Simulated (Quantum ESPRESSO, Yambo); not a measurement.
Planning a run of Yambo 5.3.0 on CsI (Pm-3m). The input:

```
optics
bss
bse
em1s
dipoles
rim_cut
RandQpts= 1000000
RandGvec= 1 RL
Chimod= "HARTREE"
BSKmod= "SEX"
BSEmod= "coupling"
BSSmod= "d"
BSENGexx= 30 Ry
BSENGBlk= 5 Ry
% BSEQptR
 1 | 1 |
%
% BSEBands
 23 | 32 |
%
% BEnRange
 0 | 9 | eV
%
% BDmRange
 0.1 | 0.1 | eV
%
BEnSteps= 181
% BLongDir
 1 | 0 | 0 |
%
% BndsRnXs
 1 | 66 |
%
NGsBlkXs= 5 Ry
% LongDrXs
 1 | 1 | 1 |
%
% KfnQP_E
 2.112 | 1.0 | 1.0 |
%
WRbsWF
```

```sh
OMP_NUM_THREADS=1 mpirun -n 8 yambo -F bse5.in -J bse5,bse3_W -C bse5 > bse5.log
```

The stored states that it reads are on a 4×4×4 mesh. The structure is cubic, space group Pm-3m (No. 221). The conventional cell has a = 4.567 Å, b = 4.567 Å, c = 4.567 Å, α = 90.00°, β = 90.00°, γ = 90.00°. Cs has 8 I at 3.95 Å nearest. Nearest to I lie 8 Cs at 3.95 Å. Farther neighbours and most contacts between anions are not listed.

**Question.** How long will it take on 8 MPI ranks of Arm Neoverse V1, shared host, and how much memory?

It took 2.6 min; on shared hardware allow 78 s to 5.2 min. Peak host memory was 7.7 GiB.

The kernel grows as the square of the matrix size, and full diagonalisation as its cube.

[Paths, hosts, dates, memory and timing lines, banners, echoed tables and standing remarks are left out of the program output.]

[Logs are printed without paths, hosts, clocks, repeated set-up lines and the standing remarks that a program may print on its own settings, such as how far it seeks lower states.]

[Runs of the session that timed out or met a known fault of the program may be left out.]

[Hosts, paths, dates, database ids (printed as entryN), source tags and the programs' standing remarks are cut or masked in the printed files.]

[This study's Quantum ESPRESSO runs used version 7.5.]
